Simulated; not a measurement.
# Predicting a coupling of NiO from a short series in U

One exchange coupling of NiO was computed for several values of U. Fit a simple law to all rows but one, and predict the row left out.

Calculated with an electronic-structure code; PBEsol with U = 6 eV on Ni d; plane-wave spin-polarised DFT, collinear, default PAW files, exchange couplings from one run's states.

**1. The structure**

Symmetry: Fm-3m, No. 225, cubic system. Conventional cell: a = 4.172 Å, b = 4.172 Å, c = 4.172 Å, α = 90.00°, β = 90.00°, γ = 90.00°. Nearest to Ni lie 6 O at 2.09 Å. O has 6 Ni at 2.09 Å nearest. Farther neighbours and most contacts between anions are not listed.

As a file:

```cif
data_structure
_symmetry_space_group_name_H-M 'Fm-3m'
_symmetry_Int_Tables_number 225
_cell_length_a 4.1718
_cell_length_b 4.1718
_cell_length_c 4.1718
_cell_angle_alpha 90.000
_cell_angle_beta 90.000
_cell_angle_gamma 90.000
_cell_volume 72.61
loop_
_atom_site_label
_atom_site_type_symbol
_atom_site_symmetry_multiplicity
_atom_site_Wyckoff_symbol
_atom_site_fract_x
_atom_site_fract_y
_atom_site_fract_z
_atom_site_occupancy
Ni1 Ni 4 a 0.00000 0.00000 0.00000 1
O1 O 4 b 0.00000 0.00000 0.50000 1
```

**2. The reference run**

input.yaml reads:

```yaml
crystal:
  lattice:
    - [0.0, 2.0859016414, 2.0859016414]
    - [2.0859016414, 0.0, 2.0859016414]
    - [4.1718032828, 4.1718032828, 0.0]
  atoms:
    - { symbol: Ni, position: [0.0, 0.0, 0.0], spin: 1.6 }
    - { symbol: Ni, position: [0.0, 0.0, 0.5], spin: -1.6 }
    - { symbol: O, position: [0.5, 0.5, 0.25] }
    - { symbol: O, position: [0.5, 0.5, 0.75] }
magnetization:
  spin_polarized: true
kpoints:
  mp_grid: { grid: [12, 12, 6] }
  band_path:
    path:
      - [0.0, 0.0, 0.0]
      - [0.0, 0.0, -0.5]
      - [0.3125, 0.625, 0.125]
      - [0.3125, 0.6875, 0.5]
      - [0.5, 0.5, 0.5]
      - [0.0, 0.0, 0.0]
      - [0.34375, 0.6875, 0.6875]
    npoints: 11
hamiltonian:
  xc: pbesol
  hubbard:
    sites: [{ species: Ni, l: d, u_eff: 6.0, starting_ns: occupation_matrices }]
scf:
  occupations: { method: fermi_dirac, width: 0.1 }
  lower_state_search: "off"
output:
  write_bands: true
  eigenstates:
    nscf_kmesh: { grid: [14, 14, 7] }
    top_band: c36
    exchange_couplings: { magnetic: [{ species: Ni }] }
checkpoint:
  read: ground.run
```

Started as:

```
$ dft run input.yaml --threads 4 --pin off --max-ram 8192MiB --backend cpu --events-out ev --progress --plain --runs-dir out
```

Numbers of over 12 decimals in the logs are rounded to 6 here.

The program printed:

```text
[...]
k-point 1 ↑: bands = [... 20 lower, 11.6258, 11.6258, 12.4527, 12.4527, 16.5712, 16.9439, 16.9439, 19.8697, ... 3 higher]
  k-point 2 ↑: bands = [... 20 lower, 11.3934, 11.3934, 12.8181, 12.8181, 16.8291, 16.8291, 17.6946, 19.6018, ... 3 higher]
  k-point 97 ↓: bands = [... 20 lower, 10.8721, 11.0603, 11.7397, 12.0372, 16.7830, 16.9439, 23.1131, 23.2935, ... 3 higher]
Occupation matrices written to <dir>
[key lines of the parts left out:]
SCF converged after 16 iterations
Magnetization: -0.0000 μB (24.0000 up, 24.0000 down)
Free energy (F): -12726.643435 eV
Fermi energy:    14.531730 eV
```

Run time: 8.9 min. Hardware: 4 threads of Intel Xeon Platinum 8259CL at 2.50GHz (Skylake/Cascade Lake), shared host; peak memory 1.7 GiB.

The state is antiferromagnetic, the couplings are taken by the formula for constrained moments, and E = −Σ J_ij e_i·e_j over ordered pairs of unit vectors. The series follows the Ni–Ni pairs at 4.17 Å that are the strongest in this run. The other runs read the same saved state with another U_eff and converge it again.

**3. The series**

| U (eV) | J (meV) | mean-field temperature (K) | largest moment (μB) | cheapest rotation on the mesh | gap |
| --- | --- | --- | --- | --- | --- |
| 0 | -16.73 | 812 | 1.31 | not negative | open |
| 3.6 | ? | ? | ? | ? | ? |
| 6 | -9.074 | 413 | 1.65 | not negative | open |
| 8.4 | -6.246 | 284 | 1.71 | not negative | open |

The cheapest rotation is the lowest energy of a small turn of the moments; a negative one marks a state that is not the lowest by its couplings. Wanted: J at U = 3.6 eV.

**4. The fit**

As a first guess: antiferromagnetic exchange by virtual hops, direct or through an anion, goes as t²/(U + Δ) in its simplest form, with a hopping t and an offset Δ that U does not change. Then 1/|J| is a straight line in U: 1/|J| = a + b U.

| x = U | y = 1/\|J\| | x − x̄ | y − ȳ | fit |
| --- | --- | --- | --- | --- |
| 0 | 0.05977 | -4.8 | -0.0503 | 0.05596 |
| 6 | 0.1102 | 1.20 | 1.8e-4 | 0.1235 |
| 8.4 | 0.1601 | 3.60 | 0.0501 | 0.1506 |

With x̄ = 4.8 and ȳ = 0.1100, least squares gives b = Σ(x − x̄)(y − ȳ)/Σ(x − x̄)² = 0.01126 and a = ȳ − b x̄ = 0.05596. At x = 3.6 the line gives y = 0.09651, so J = -10.4 meV.

**5. What came out**

```json
{
 "J predicted by the fit": "-10.4 meV",
 "J of the withheld run": "-12.5 meV",
 "mean-field temperature of the withheld run": "576 K",
 "largest moment of the withheld run": "1.56 μB",
 "its cheapest rotation and gap": "not negative, open"
}
```

What this shows: The fit predicts -10.4 meV, and the withheld run gave -12.5 meV: a miss of 17 %. The line holds the rows used within 11 % of J, so the simple law is only rough over this range. No offset Δ is read from this fit. A straight line in J itself holds these rows as well or better (within 2 %), so the series does not single out the hopping form. In 3 of the 4 runs the program gave no Tyablikov temperature (mean unsettled).

**Limits.** Temperatures are mean-field values for classical spins, which lie above the model's own transition. Against total energies, these couplings put the other orders at 103 meV («ferro +», self-consistent 114) and 112 meV («antiferro q=(0,1/2,1/2) +−», self-consistent 127) a magnetic atom above «antiferro q=(0,0,1/2) +−» (free energies at a smearing of 0.1 eV; pairs out to 8.8 Å, the last 1 Å of which moves the sums by up to 0.16 meV; q in fractions of the reciprocal vectors of the smallest cell). The cell is a database entry; whether it is the phase that this substance takes at low temperature was not checked, so the results belong to this structure alone. The program's own search for lower states was off in the run that this rests on.

[Logs and program files are shortened in this print: banners, set-up blocks, solver, clock and traceback lines can be left out without a mark of their own.]

[Logs are printed without paths, hosts, clocks, repeated set-up lines and the standing remarks that a program may print on its own settings, such as how far it seeks lower states.]

[Hosts, paths, dates, database ids (printed as entryN), source tags and the programs' standing remarks are cut or masked in the printed files.]

[Where a cell is said to come from a database of computed structures, the database is the Materials Project.]
